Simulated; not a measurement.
# C_P in BP (F-43m), charge 0, part 3 of 3

Wanted: the geometry of C_P at charge 0 in BP (F-43m), and the states that it brings. We take a cell of 64 host atoms with 1 P taken out and 1 C put in.

Plane-wave PAW DFT, r2SCAN; relaxation and single points of a defect supercell.

So far: The structure; Relaxing the atoms, r2SCAN; Single point.

**4. One more run at this charge**

Level of this step: plane-wave PAW DFT, r2SCAN; relaxation of a defect supercell at fixed charge, one choice changed.

The first relaxation is repeated from another random start, with a change in its input.

q0_M1.try0/input.yaml

```yaml
crystal:
  lattice:
    - [4.53654177, 0.0, 0.0]
    - [0.0, 0.0, -4.53654177]
    - [0.0, 4.53654177, 0.0]
  atoms:
    - { symbol: B, position: [0.0, 0.0, 0.0] }
    - { symbol: B, position: [0.0, 0.5, 0.5] }
    - { symbol: B, position: [0.5, 0.0, 0.5] }
    - { symbol: B, position: [0.5, 0.5, 0.0] }
    - { symbol: P, position: [0.25, 0.25, 0.75] }
    - { symbol: P, position: [0.25, 0.75, 0.25] }
    - { symbol: P, position: [0.75, 0.25, 0.25] }
    - { symbol: P, position: [0.75, 0.75, 0.75] }
  supercell: [2, 2, 2]
  defects: [{ substitution: { at: 7, symbol: C } }]
basis:
  ecutwfc: 500
  xc_grid: 2
hamiltonian:
  xc: r2scan
kpoints:
  mp_grid: { grid: [1, 1, 1] }
magnetization:
  spin_polarized: true
  initial_magnetization: 3
  spin_locking: { lock_magnetization: hard }
scf:
  occupations: { method: fermi_dirac, width: 0.01 }
  max_iter: 100
output:
  forces: true
  charged_corrections:
    epsilon: 9.31
    static_epsilon: 9.42
    defect_position: [0.375, 0.375, 0.375]
relax:
  f_tol: 0.01
  max_steps: 40
  random_displacement: { amplitude: 0.05, seed: 9134 }
```

The run is started by

```sh
> dft run input.yaml --threads 4 --pin off --max-ram 9420MiB --backend cpu --events-out ev --progress --plain --runs-dir out
```

Numbers of over 12 decimals in the logs are rounded to 6 here.

What it wrote:

```text
[...]
Crystal: 64 atoms, lattice volume = 746.904 Å³
Basis set: ecut = 500 eV, 18949 PW (Γ), exchange–correlation on 144×144×144 points (8 copies of the dense FFT grid, shifted against one another)
Bands: 193, of which v1, the nominal top of the filled ones, is band 128 counted from 1 (127 counted from 0)
Symmetry: 1 space group operations
k-points: 1
[...]
Starting moments: Σ|m| = 3 μB on 64 of 64 sites
[...]
SCF iter   1: F=—  HF=-28824.831481 eV  |F-HF|=—  |Δ(HF+E_count)|=         —  Δρ=4.35e-2 (↑4.35e-2 ↓4.23e-2)  dr2=5.67e1  dr2_τ=1.64e0  dr2_m=1.93e-2  M=3.000 μB ∫|m|=3.001 μB  β_m=1.20  ethr=3.10e-3  ⟨swp⟩=7.0  Hψ=1962  notcnv=0  defer=52
[...]
SCF iter  15: F=-28812.894916 eV  HF=-28812.894916 eV  |F-HF|=9.09e-8  |Δ(HF+E_count)|=   4.07e-8  Δρ=1.77e-6 (↑1.77e-6 ↓1.45e-6)  dr2=5.32e-8  dr2_τ=3.36e-9  dr2_m=3.59e-9  M=3.000 μB ∫|m|=3.166 μB  ethr=8.84e-11  ⟨swp⟩=3.0  Hψ=904  notcnv=0
SCF 1 converged in 15 iterations: F = -28812.894916 eV  dr2 = 5.32e-8
[...]
relax step   1: F+E_penalty+E_count = -28812.89491587 eV  Δ(F+E_penalty+E_count) = +0.000e0 eV  max|allowed force component| = 2.264e0 eV/Å  Δτ_max = 0.0000 Å  (15 SCF iters, dr2 threshold 2.50e-6 eV, accepted)
[...]
relax step   2: F+E_penalty+E_count = -28815.21703503 eV  Δ(F+E_penalty+E_count) = -2.322e0 eV  max|allowed force component| = 1.472e0 eV/Å  Δτ_max = 0.1935 Å  (10 SCF iters, dr2 threshold 1.00e-4 eV, accepted)
[...]
relax step   5: F+E_penalty+E_count = -28815.87797754 eV  Δ(F+E_penalty+E_count) = -1.357e-3 eV  max|allowed force component| = 1.575e-2 eV/Å  Δτ_max = 0.0043 Å  (8 SCF iters, dr2 threshold 3.96e-7 eV, accepted)
[...]
relax step   7: F+E_penalty+E_count = -28815.87807916 eV  Δ(F+E_penalty+E_count) = -1.630e-5 eV  max|allowed force component| = 1.737e-3 eV/Å  Δτ_max = 0.0005 Å  (5 SCF iters, accepted)
NSCF: frozen V_eff on 1 k-points
[...]
SCF 8 converged in 2 iterations: F = -28815.878079 eV  dr2 = 4.36e-9
[...]
SCF converged after 2 iterations
[...]
Magnetization: 3.0000 μB (129.0000 up, 126.0000 down)
Absolute magnetization: 3.1208 μB (∫|ρ↑−ρ↓|, with the PAW one-centre terms)
[...]
Per-site moments (μB) at R_I (Å): [(0.022816, 0.805562), (0.025597, 0.805277), (0.043174, 0.806077), [... 61 left out ...]
Free energy (F): -28815.878079 eV
[...]
Internal energy: -28815.877994 eV  (E = F + TS)
E sigma→0 (E₀):  -28815.878037 eV
Entropy (-TS):   -0.000085 eV (-0.001 meV/atom)
Fermi energy:    9.911837 (↑ 10.584805, ↓ 9.188782) eV
[...]
--- Forces (eV/Å), atoms counted from 1 ---
  atom   1  B      0.00002263     0.00088540    -0.00008630
  atom   2  B      0.00038957     0.00129455     0.00023258
  [... 2 atoms left out ...]
  atom   5  P      0.00084826    -0.00081083    -0.00128186
  [... 2 atoms left out ...]
  atom   8  C     -0.00009915    -0.00169081    -0.00131171
  [... 3 atoms left out ...]
  atom  12  B     -0.00068630     0.00131311     0.00145149
  [... 1 atom left out ...]
  atom  14  P      0.00088288    -0.00080879    -0.00125876
  atom  15  P     -0.00041356    -0.00095240    -0.00117640
  [... 3 atoms left out ...]
  atom  19  B      0.00068955     0.00118772     0.00057318
  [... 3 atoms left out ...]
  atom  23  P     -0.00032351     0.00003016     0.00024776
  [... 7 atoms left out ...]
  atom  31  P     -0.00026779    -0.00054950     0.00045914
  [... 2 atoms left out ...]
  atom  34  B     -0.00032209     0.00067515     0.00032309
  [... 22 atoms left out ...]
  atom  57  B     -0.00036970     0.00000254     0.00069473
[...]
max |Σ_I F_I| component: 3.53e-3 eV/Å
--- Band table (eV) ---
[...]
--- Relaxed structure (7 steps of the walk, 7 accepted, 0 SCFs on fresh bases) ---
  F+E_penalty+E_count = -28815.87807916 eV   max|allowed force component| = 1.737e-3 eV/Å
  atoms:
    - { symbol: B, position: [-0.000573, 0.001004, 0.000836] }
    - { symbol: B, position: [-0.000298, 0.250907, 0.250852] }
[...]
- { symbol: P, position: [0.128651, 0.129420, 0.375137] }
[...]
- { symbol: C, position: [0.375957, 0.374420, 0.374174] }
[...]
- { symbol: B, position: [0.264879, 0.266640, 0.485662] }
    [... 1 atom left out ...]
    - { symbol: P, position: [0.128817, 0.375235, 0.620426] }
    - { symbol: P, position: [0.376237, 0.129449, 0.620790] }
[...]
- { symbol: B, position: [0.264317, 0.486064, 0.266199] }
[...]
- { symbol: P, position: [0.376106, 0.622022, 0.128219] }
    [... 7 atoms left out ...]
    - { symbol: P, position: [0.375143, 0.621564, 0.620427] }
    [... 2 atoms left out ...]
    - { symbol: B, position: [0.483504, 0.266884, 0.267222] }
    [... 22 atoms left out ...]
    - { symbol: B, position: [0.483756, 0.485516, 0.485672] }
    [... 7 atoms left out ...]
```

Wall time 2.1 min (4 threads of Arm Neoverse V1, shared host); peak memory 1.6 GiB; 8.2 min of CPU time.

The change under test: higher spin. Keys that steer the run, such as step limits, occupations and the start, can differ too, as the input shows.

The steps of the relaxation:

| step | energy less that of the first step (eV) | largest force component (eV/Å) |
| --- | --- | --- |
| 1 | 0.0000 | 2.2638 |
| 2 | -2.3221 | 1.4715 |
| 3 | -2.9602 | 0.3071 |
| 4 | -2.9817 | 0.0796 |
| 5 | -2.9831 | 0.0158 |
| 6 | -2.9831 | 0.0068 |
| 7 | -2.9832 | 0.0017 |

The atoms that moved most (Å, from the sites as typed, ahead of the random displacement, the mean shift of all atoms taken out):

| atom | dx | dy | dz | length |
| --- | --- | --- | --- | --- |
| B34 | -0.148 | 0.152 | -0.148 | 0.258 |
| B12 | 0.137 | -0.134 | -0.145 | 0.241 |
| B57 | -0.145 | -0.134 | 0.137 | 0.241 |
| B19 | 0.132 | 0.143 | 0.132 | 0.235 |
| P14 | 0.037 | -0.046 | 0.003 | 0.059 |
| P31 | 0.003 | -0.046 | 0.037 | 0.059 |
| P46 | -0.035 | -0.043 | 0.013 | 0.057 |
| P15 | 0.013 | -0.042 | -0.035 | 0.057 |

With the change (higher spin) the relaxation ends 1.363 eV above the first.

From the caveats of place-levels on the r2SCAN run of this state at a 2×2×2 shifted mesh, each cut to its opening words:

- charge 0 (1 μB): its sublattices stand up to 0.0063 Å off the host's, which by the two runs' forces adds about +0.03 eV to its energy against the host's, and moves the band [...]
- charge 0 (1 μB): its moments are held at its close (magnetization.spin_locking), by a field of 0.052 eV a Bohr magneton, and its energy and levels are of the state that this [...]
- charge 0 (1 μB): flagged: stability check not made

The relaxation ends 47 meV an atom lower than the displaced start, with a largest force component of 0.0017 eV/Å.

**5. What came out**

| Item | Value |
| --- | --- |
| charge | 0 |
| total moment | 1.00 μB, locked in the input |
| energy gained in the first finished relaxation of this state as set up | 3.03 eV, from the randomly displaced start |
| largest displacement from the ideal sites | 0.25 Å |
| neighbours of C8 | B 1.71, B 1.71, B 1.71, B 1.76, P 3.15, P 3.15, P 3.15, P 3.16, P 3.16, P 3.16, P 3.16, P 3.16, P 3.16, P 3.17 Å |
| move of C8 off its site | 0.02 Å |
| states at the filling edge | filled in part |

What this shows: At charge 0 the cell relaxes by 3.03 eV from its start (a figure that depends in part on that start) in its first finished relaxation; after the last one (r2SCAN) atoms stand up to 0.25 Å from the ideal sites. place-levels (r2SCAN) holds charge 0 at 1 μB. The energy fell by 3.027 eV from the randomly displaced start; against the sites as typed, B34 ends farthest off, by 0.25 Å, once the mean shift is taken out. Under r2SCAN at a 2×2×2 shifted mesh, some levels at the filling edge are filled in part, under a smearing of 0.01 eV. Under r2SCAN the spin or a carrier reads as spread out; as far as it is, those hyperfine couplings shrink as the cell grows and aren't those of a centre alone. With the change (higher spin) the relaxation ends 1.363 eV above the first. What this leaves open: r2SCAN makes the gap too small and tends to spread out bound carriers; force components of up to 0.15 eV/Å remain in a run at the final settings.

[Logs are printed without paths, hosts, clocks, repeated set-up lines and the standing remarks that a program may print on its own settings, such as how far it seeks lower states.]

[Hosts, paths, dates, database ids (printed as entryN), source tags and the programs' standing remarks are cut or masked in the printed files.]

[A defect's name tells the site on which it was built; relaxed atoms can leave that site.]

[For some hosts the program warned that the k-mesh of the response run may be too coarse for force constants and the static dielectric constant; such warnings are not shown here.]
